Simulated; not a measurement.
# Screening in ZrO2 (P2_1/c), part 2 of 2

How strongly does ZrO2 (P2_1/c) screen? Routes: perturbation theory, a sum over states and the RPA step of G0W0.

Linear response on r2SCAN, plane waves, PAW. Known limits of the many-body steps: not at the basis limit; no spin-orbit coupling.

So far. Step 2 (Response to a homogeneous field): One over ε∞ averages 0.21, somewhat under the quarter of exact exchange in PBE0. Step 3 (Independent-particle spectrum): The sum gives ε∞ = 5.00, 4.98 and 4.67 without local fields.

## (3) Independent-particle spectrum (continued)

Level of this step: independent-particle optics on r2SCAN, plane waves, PAW.

Independent particles, no local fields, Gaussian width 0.2 eV. The loss function by photon energy; read off at these points:

| photon energy (eV) | xx | yy | zz |
| --- | --- | --- | --- |
| 3.50 | 0 | 0 | 0 |
| 4.00 | 3.5e-6 | 8.2e-4 | 2.5e-6 |
| 4.50 | 0.00127 | 0.0142 | 9.1e-4 |
| 5.00 | 0.0143 | 0.0197 | 0.00992 |
| 5.50 | 0.0428 | 0.0485 | 0.0289 |
| 6.00 | 0.0752 | 0.0747 | 0.0659 |
| 6.50 | 0.0712 | 0.0795 | 0.0811 |
| 7.00 | 0.0920 | 0.0893 | 0.0819 |
| 7.50 | 0.119 | 0.106 | 0.0832 |
| 8.00 | 0.127 | 0.106 | 0.0824 |
| 8.50 | 0.110 | 0.105 | 0.0803 |
| 9.00 | 0.117 | 0.118 | 0.0911 |
| 9.50 | 0.129 | 0.128 | 0.103 |
| 10.00 | 0.145 | 0.148 | 0.133 |
| 10.50 | 0.157 | 0.173 | 0.146 |
| 11.00 | 0.180 | 0.226 | 0.169 |
| 11.50 | 0.236 | 0.285 | 0.219 |
| 12.00 | 0.284 | 0.316 | 0.255 |
| 12.50 | 0.430 | 0.466 | 0.405 |
| 13.00 | 0.632 | 0.485 | 0.555 |
| 13.50 | 0.788 | 0.605 | 0.811 |
| 14.00 | 1.03 | 0.922 | 1.64 |
| 14.10 | 1.08 | 0.993 | 1.74 |
| 14.50 | 0.952 | 1.17 | 1.16 |
| 15.00 | 0.841 | 0.962 | 0.917 |
| 15.50 | 0.920 | 0.789 | 0.747 |
| 15.70 | 0.964 | 0.787 | 0.697 |
| 16.00 | 0.854 | 0.775 | 0.606 |
| 16.50 | 0.700 | 0.669 | 0.561 |
| 17.00 | 0.647 | 0.570 | 0.425 |
| 17.50 | 0.512 | 0.546 | 0.436 |
| 18.00 | 0.456 | 0.497 | 0.376 |
| 18.50 | 0.429 | 0.499 | 0.351 |
| 19.00 | 0.425 | 0.552 | 0.397 |
| 19.50 | 0.412 | 0.484 | 0.449 |
| 20.00 | 0.455 | 0.413 | 0.445 |
| 20.50 | 0.470 | 0.414 | 0.408 |
| 21.00 | 0.499 | 0.462 | 0.355 |
| 21.40 | 0.568 | 0.458 | 0.413 |
| 21.50 | 0.560 | 0.457 | 0.417 |
| 22.00 | 0.502 | 0.487 | 0.461 |
| 22.50 | 0.493 | 0.522 | 0.494 |
| 23.00 | 0.603 | 0.544 | 0.568 |
| 23.50 | 0.654 | 0.608 | 0.682 |
| 24.00 | 0.742 | 0.747 | 0.747 |
| 24.50 | 0.862 | 0.883 | 0.853 |
| 24.60 | 0.867 | 0.882 | 0.845 |
| 25.00 | 0.817 | 0.866 | 0.908 |

## (4) RPA screening from the G0W0 run

Now the one-shot GW correction: screening in the RPA, then the self-energy of the levels asked for.

This step: G0W0 on r2SCAN, plane waves, PAW.

Input file input.yaml:

```yaml
crystal:
  lattice:
    - [5.1487, 0.0, 0.0]
    - [0.0, 5.2023, 0.0]
    - [-0.8477618041, 0.0, 5.2551587544]
  atoms:
    - { symbol: Zr, position: [0.2762, 0.0397, 0.209] }
    - { symbol: Zr, position: [0.7238, 0.5397, 0.291] }
    - { symbol: Zr, position: [0.7238, 0.9603, 0.791] }
    - { symbol: Zr, position: [0.2762, 0.4603, 0.709] }
    - { symbol: O, position: [0.449, 0.7559, 0.4792] }
    - { symbol: O, position: [0.551, 0.2559, 0.0208] }
    - { symbol: O, position: [0.551, 0.2441, 0.5208] }
    - { symbol: O, position: [0.449, 0.7441, 0.9792] }
    - { symbol: O, position: [0.0694, 0.3315, 0.3463] }
    - { symbol: O, position: [0.9306, 0.8315, 0.1537] }
    - { symbol: O, position: [0.9306, 0.6685, 0.6537] }
    - { symbol: O, position: [0.0694, 0.1685, 0.8463] }
kpoints:
  mp_grid: { grid: [4, 4, 4] }
hamiltonian:
  xc: r2scan
scf:
  occupations: { method: fixed }
gw:
  n_empty_bands: 771
  ecut_chi: 180.0
  qp_bands: [v4, c4]
  qp_kpoints: band_edges
  screening: { model: contour_deformation }
```

Command:

```sh
$ dft run input.yaml --threads 3 --pin off --max-ram 92160MiB --backend cuda --events-out ev --progress --plain --runs-dir out --devices 1 --max-vram 13GiB
```

Numbers of over 12 decimals in the logs are rounded to 6 here.

The log of the run:

```text
GPUs: using 1 of 1 available (devices: 1).
[...]
GPU FFT provider: cuFFT
GPU libraries: cuBLAS 13.8.2, cuFFT 12.4.0, cuSOLVER 12.3.4
Crystal: 12 atoms, lattice volume = 140.760 Å³
Basis set: ecut = 500 eV, 3617 PW (Γ), exchange–correlation on 160×160×160 points (64 copies of the dense FFT grid, shifted against one another)
Bands: 60, of which v1, the nominal top of the filled ones, is band 48 counted from 1 (47 counted from 0)
[...]
0    52     15.6362   -11.2288    -5.5369   -17.6393  0.7975    16.5187    16.5098  root
[...]
29    49     14.7822   -10.9676    -4.9706   -16.7138  0.8086    15.5635    15.5577  root
    29    50     14.7822   -10.9676    -4.9706   -16.7138  0.8086    15.5635    15.5577  root
    29    51     15.3296   -10.9300    -5.2464   -16.9872  0.8067    16.1472    16.1404  root
    29    52     15.3296   -10.9300    -5.2464   -16.9872  0.8067    16.1472    16.1404  root
[key lines of the parts left out:]
SCF converged after 8 iterations
Free energy (F): -21352.900710 eV
Fermi energy:    10.196350 eV
```

It took 2.9 min on 1 × NVIDIA H100 80GB HBM3 (shared by 6 runs) with 3 threads of AMD EPYC 7R13 (Zen 3), shared host; peak memory 5.2 GiB.

This step gave:

```yaml
bands_summed: 819
rpa_eps_infinity_on_this_mesh_eigenvalues: 4.300, 4.653, 4.675
plane_waves_in_the_screening_matrix: 771
g0w0_gap_on_the_mesh: 5.343 eV
k_of_the_valence_top: 0, 0, 0
k_of_the_conduction_bottom: -0.5, 0, 0
starting_gap_on_the_mesh: 4.165 eV
least_direct_g0w0_gap_on_the_computed_points: 5.422 eV
```

The gap on the mesh goes from 4.17 eV to 5.34 eV, a correction of +1.18 eV. Between the two edge states, bare exchange in place of the xc potential would open the gap by 10.40 eV, and correlation takes back 9.22 eV.

Mean over the mesh in bins of 0.25 1/Å. Static inverse dielectric function, diagonal against length of q+G:

| length of q+G (Å⁻¹) | static inverse dielectric function, diagonal |
| --- | --- |
| 0.30 | 0.235 |
| 0.50 | 0.262 |
| 0.75 | 0.309 |
| 1.01 | 0.368 |
| 1.27 | 0.433 |
| 1.52 | 0.493 |
| 1.76 | 0.551 |
| 2.00 | 0.605 |
| 2.25 | 0.656 |
| 2.50 | 0.701 |
| 2.76 | 0.740 |
| 3.01 | 0.773 |
| 3.25 | 0.801 |
| 3.50 | 0.824 |
| 3.75 | 0.845 |
| 4.00 | 0.863 |
| 4.25 | 0.879 |
| 4.50 | 0.893 |
| 4.75 | 0.905 |
| 5.00 | 0.917 |
| 5.25 | 0.928 |
| 5.50 | 0.938 |
| 5.75 | 0.946 |
| 6.00 | 0.954 |
| 6.25 | 0.961 |
| 6.50 | 0.968 |
| 6.75 | 0.973 |

## (5) The values together

Times are wall times on 1 × NVIDIA H100 80GB HBM3 (shared by 6 runs) with 3 threads of AMD EPYC 7R13 (Zen 3), shared host, good to a factor of about two.

| method | mesh | ε∞, low | middle | high | mean | time |
| --- | --- | --- | --- | --- | --- | --- |
| perturbation theory (local fields and xc kernel) | 4×4×4 (response on 64 points) | 4.60 | 4.98 | 5.01 | 4.86 | 1.8 min |
| sum over states (no local fields) | 4×4×4 | 4.67 | 4.98 | 5.00 | 4.88 | 1.8 min |
| RPA with local fields, on the GW mesh | 4×4×4 | 4.30 | 4.65 | 4.68 | 4.54 | 2.9 min |

## (6) Summary of results

```yaml
perturbation_theory_local_fields_and_xc_kernel: 4.60, 4.98, 5.01
sum_over_states_no_local_fields: 4.67, 4.98, 5.00
rpa_with_local_fields_on_the_gw_mesh: 4.30, 4.65, 4.68
```

What this shows: Mean Born effective charge: Zr1 5.32, O5 -2.63, O9 -2.69 e. The most distinct maxima of the ε₂ (xx) lie at 7.0 and 9.3 eV, the highest at 9.3 eV. The most distinct maxima of the loss function (xx) lie at 14.1 and 24.6 eV, the highest at 14.1 eV. The sum without local fields gives 4.88 in the mean against 4.86 by perturbation theory; local fields lower ε∞ and the xc kernel gives part of it back, though the sum also carries the error of its own mesh. The RPA values on the 4×4×4 mesh average 0.93 times those of perturbation theory (means 4.54 and 4.86). Without the xc kernel RPA should lie a little lower, as the mean does. r2SCAN usually puts the gap too low, which tends to raise ε∞. Ions are clamped, so the lattice part of the static constant is not in these numbers.

[Paths, hosts, dates, memory and timing lines, banners, echoed tables and standing remarks are left out of the program output.]

[Logs are printed without paths, hosts, clocks, repeated set-up lines and the standing remarks that a program may print on its own settings, such as how far it seeks lower states.]

[Runs of the session that timed out or met a known fault of the program may be left out.]

[Cells called generated may have been cut or substituted from an entry of the Crystallography Open Database or the Materials Project.]

[Hosts, paths, dates, database ids (printed as entryN), source tags and the programs' standing remarks are cut or masked in the printed files.]
